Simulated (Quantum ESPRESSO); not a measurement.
# Bands by layer and vacuum level of monolayer H-MoS2, part 11 of 11

Aim: the bands that angle-resolved photoemission would see on monolayer H-MoS2, and the vacuum level.

What experiments report for this system:
- Band energy, valence band maximum at K above that at Gamma: 0.16 eV (scanning tunnelling spectroscopy; monolayer grown on HOPG; 77 K; Difference of STS thresholds assigned to K and Gamma; monolayer on graphite). “Determination of band alignment in the single-layer MoS2/WSe2 heterojunction”, 2015, pmc:4518320.
- Spin–orbit splitting, valence band splitting at K: 144 meV (ARPES, EDC fit, hv=31 eV; MBE-grown epitaxial monolayer islands on graphene/Ir(111); 20 K; From a fit to the energy distribution curve at K; supported on graphene/Ir(111)). “Narrow photoluminescence peak of epitaxial MoS2 on graphene/Ir(111)”, 2018, arxiv:1809.01886.
- Spin–orbit splitting, valence band splitting at K: 149 meV (nano-ARPES; CVD-grown monolayer transferred onto Au film, annealed in UHV; monolayer transferred onto Au film, substrate interaction renormalizes the bands; not freestanding). “Spectral functions of CVD grown MoS2 monolayers after chemical transfer onto Au surface”, 2020, arxiv:2008.02548.

Quantum ESPRESSO 7.5; DFT, PBE, plane waves, ultrasoft GBRV pseudopotentials, scalar-relativistic (the session's first sound run).

So far. Step 2 (The crystal that the slab is cut from: self-consistent …): At this level the gap is 0.89 eV on the k-mesh of the self-consistent run, which can miss the band edges. Step 11 (With spin–orbit coupling): On this path the gap is direct, 1.65 eV, with the valence top at K and the conduction bottom at K.

## 15. Another try: self-consistent run

In this try the input is made faulty on purpose, to show what that does.

This step: DFT, PBE, plane waves, ultrasoft GBRV pseudopotentials, scalar-relativistic; changed: electron_maxstep = 3 (Quantum ESPRESSO 7.5).

The input, scf.in:

```
&control
  calculation = 'scf'
  prefix = 'pes'
  outdir = './tmp'
  pseudo_dir = './pp'
  tprnfor = .true.
/
&system
  ibrav = 0
  nat = 3
  ntyp = 2
  ecutwfc = 40.0
  ecutrho = 200.0
  occupations = 'smearing'
  nbnd = 21
  smearing = 'fd'
  degauss = 0.00147
/
&electrons
  conv_thr = 3e-09
  mixing_beta = 0.3
  electron_maxstep = 3
  mixing_mode = 'local-TF'
/
ATOMIC_SPECIES
S 32.0600 s_pbe_v1.4.uspp.F.UPF
Mo 95.9500 mo_pbe_v1.uspp.F.UPF
CELL_PARAMETERS angstrom
 3.168999940 0.000000000 0.000000000
 -1.584499970 2.744433170 0.000000000
 0.000000000 0.000000000 18.130295470
ATOMIC_POSITIONS crystal
S 0.666666670 0.333333330 0.586144250
Mo 0.333333330 0.666666670 0.500000000
S 0.666666670 0.333333330 0.413855750
K_POINTS automatic
12 12 1 0 0 0
```

Started as:

```
$ OMP_NUM_THREADS=1 mpirun -n 8 pw.x -nk 8 -in scf.in > scf.out
```

Output:

```text
[banner, memory and clock lines left out]
Program PWSCF v.7.5 starts

          URL

     Message from routine setup:
     using ibrav=0 with symmetry is DISCOURAGED, use correct ibrav instead

     G-vector sticks info

     bravais-lattice index     =            0
     lattice parameter (alat)  =       5.9885  a.u.
     unit-cell volume          =    1064.0851 (a.u.)^3
     number of atoms/cell      =            3
     number of atomic types    =            2
     number of electrons       =        26.00
     number of Kohn-Sham states=           21
     kinetic-energy cutoff     =      40.0000  Ry
     charge density cutoff     =     200.0000  Ry
     scf convergence threshold =      3.0E-09
     mixing beta               =       0.3000
     number of iterations used =            8  local-TF  mixing
     Exchange-correlation= SLA  PW   PBE  PBE
                           (   1   4   3   4   0   0   0)

     celldm(1)=   5.988542  celldm(2)=   0.000000  celldm(3)=   0.000000
     celldm(4)=   0.000000  celldm(5)=   0.000000  celldm(6)=   0.000000

     crystal axes: (cart. coord. in units of alat)
               a(1) = (   1.000000   0.000000   0.000000 )
               a(2) = (  -0.500000   0.866025   0.000000 )
               a(3) = (   0.000000   0.000000   5.721141 )

     reciprocal axes: (cart. coord. in units 2 pi/alat)
               b(1) = (  1.000000  0.577351 -0.000000 )
               b(2) = (  0.000000  1.154701  0.000000 )
               b(3) = (  0.000000 -0.000000  0.174790 )

     PseudoPot. # 1 for S  read from file:
     ./pp/s_pbe_v1.4.uspp.F.UPF
     Pseudo is Ultrasoft + core correction, Zval =  6.0
     Generated by new atomic code, or converted to UPF format
     Using radial grid of  907 points,  6 beta functions with:
                l(1) =   0
                l(2) =   0
                l(3) =   1
[...]
Q(r) pseudized with  8 coefficients,  rinner =    1.300   1.300   1.300
                                                       1.300   1.300

     PseudoPot. # 2 for Mo read from file:
     ./pp/mo_pbe_v1.uspp.F.UPF
     Pseudo is Ultrasoft + core correction, Zval = 14.0
     Generated by new atomic code, or converted to UPF format
     Using radial grid of  889 points,  6 beta functions with:
[...]
l(5) =   2
                l(6) =   2
     Q(r) pseudized with  6 coefficients,  rinner =    1.000   1.000   1.000
                                                       1.000   1.000

     atomic species   valence    mass     pseudopotential
     S                 6.00    32.06000     S ( 1.00)
     Mo               14.00    95.95000     Mo( 1.00)

     12 Sym. Ops. (no inversion) found

   Cartesian axes

     site n.     atom                  positions (alat units)
         1        S      tau(   1) = (   0.5000000   0.2886750   3.3534139  )
         2        Mo     tau(   2) = (  -0.0000000   0.5773500   2.8605705  )
         3        S      tau(   3) = (   0.5000000   0.2886750   2.3677271  )

     number of k points=    19  Fermi-Dirac smearing, width (Ry)=  0.0015
                       cart. coord. in units 2pi/alat
        k(    1) = (   0.0000000   0.0000000   0.0000000), wk =   0.0138889
        k(    2) = (   0.0000000   0.0962251   0.0000000), wk =   0.0833333
        k(    3) = (   0.0000000   0.1924502   0.0000000), wk =   0.0833333
[...]
k(   18) = (   0.2500000   0.5292380   0.0000000), wk =   0.1666667
        k(   19) = (   0.3333333   0.5773505   0.0000000), wk =   0.0277778

     Dense  grid:    50933 G-vectors     FFT dimensions: (  27,  27, 160)

     Smooth grid:    36161 G-vectors     FFT dimensions: (  25,  25, 144)

     Initial potential from superposition of free atoms

     starting charge      25.9989, renormalised to      26.0000

     negative rho (up, down):  2.404E-03 0.000E+00
     Starting wfcs are   21 randomized atomic wfcs

     per-process dynamical memory:    51.1 Mb

     Self-consistent Calculation

     iteration #  1     ecut=    40.00 Ry     beta= 0.30
     Davidson diagonalization with overlap
     ethr =  1.00E-02,  avg # of iterations =  6.5

     Threshold (ethr) on eigenvalues was too large:
     Diagonalizing with lowered threshold

     Davidson diagonalization with overlap
     ethr =  3.91E-04,  avg # of iterations =  3.9

     negative rho (up, down):  1.354E-03 0.000E+00

     total energy              =    -187.75359960 Ry
     estimated scf accuracy    <       0.11759973 Ry

     iteration #  2     ecut=    40.00 Ry     beta= 0.30
     Davidson diagonalization with overlap
     ethr =  4.52E-04,  avg # of iterations =  1.0

     negative rho (up, down):  1.009E-04 0.000E+00

     total energy              =    -187.71760183 Ry
     estimated scf accuracy    <       0.08506632 Ry

     iteration #  3     ecut=    40.00 Ry     beta= 0.30
     Davidson diagonalization with overlap
     ethr =  3.27E-04,  avg # of iterations =  2.9

     negative rho (up, down):  1.086E-04 0.000E+00

     total energy              =    -187.73211180 Ry
     estimated scf accuracy    <       0.01067398 Ry

     End of self-consistent calculation

     convergence NOT achieved after   3 iterations: stopping

     XML data file, charge density

                                        0.00s GPU  (      53 calls)
```

Wall time 4.2 s (8 MPI ranks of Arm Neoverse V1, shared host).

No converged result was reached; the numbers in the log don't describe the system.

The fault put into the input: too few SCF iterations (electron_maxstep = 3).

## 16. Summary of results

- ionisation potential: 5.95 eV
- electron affinity (Kohn–Sham): 4.22 eV

The valence top of monolayer H-MoS2 lies 5.95 eV below the vacuum and the lowest empty level 4.22 eV without spin–orbit coupling (5.87 and 4.22 eV with it). The gap on the path is direct at K; with spin–orbit coupling it is direct at K, 1.65 eV. The scalar-relativistic gap is 0.83 eV wider than in the crystal as given, the usual direction, since the bands that disperse along the stacking narrow in few sheets; relaxation of the sheet may add to it. Against experiment, the valence top at K less that at Γ, with spin–orbit coupling, is 0.09 eV here and 0.16 eV measured (“Determination of band alignment in the single-layer MoS2/WSe2 heterojunction”, 2015, pmc:4518320), 0.07 eV lower in the calculation. Against experiment, the spin–orbit splitting of the valence top at K is 0.15 eV here and 0.14 eV measured (“Narrow photoluminescence peak of epitaxial MoS2 on graphene/Ir(111)”, 2018, arxiv:1809.01886), alike to 0.05 eV. The measured sheets lay on substrates, which the free-standing cell leaves out. The in-plane lattice is the parent's, not this functional's own, and band edges are sensitive to such strain. The affinity uses the Kohn–Sham gap, which is too small, so the true affinity is lower and the true ionisation potential usually higher.

[Logs are printed without paths, hosts, clocks, repeated set-up lines and the standing remarks that a program may print on its own settings, such as how far it seeks lower states.]

[Hosts, paths, dates, database ids (printed as entryN), source tags and the programs' standing remarks are cut or masked in the printed files.]

[Maps of the electrostatic potential energy from the unnamed code leave out the sawtooth potential of an applied field or a dipole correction, so their vacuum need not be flat; work functions include it.]
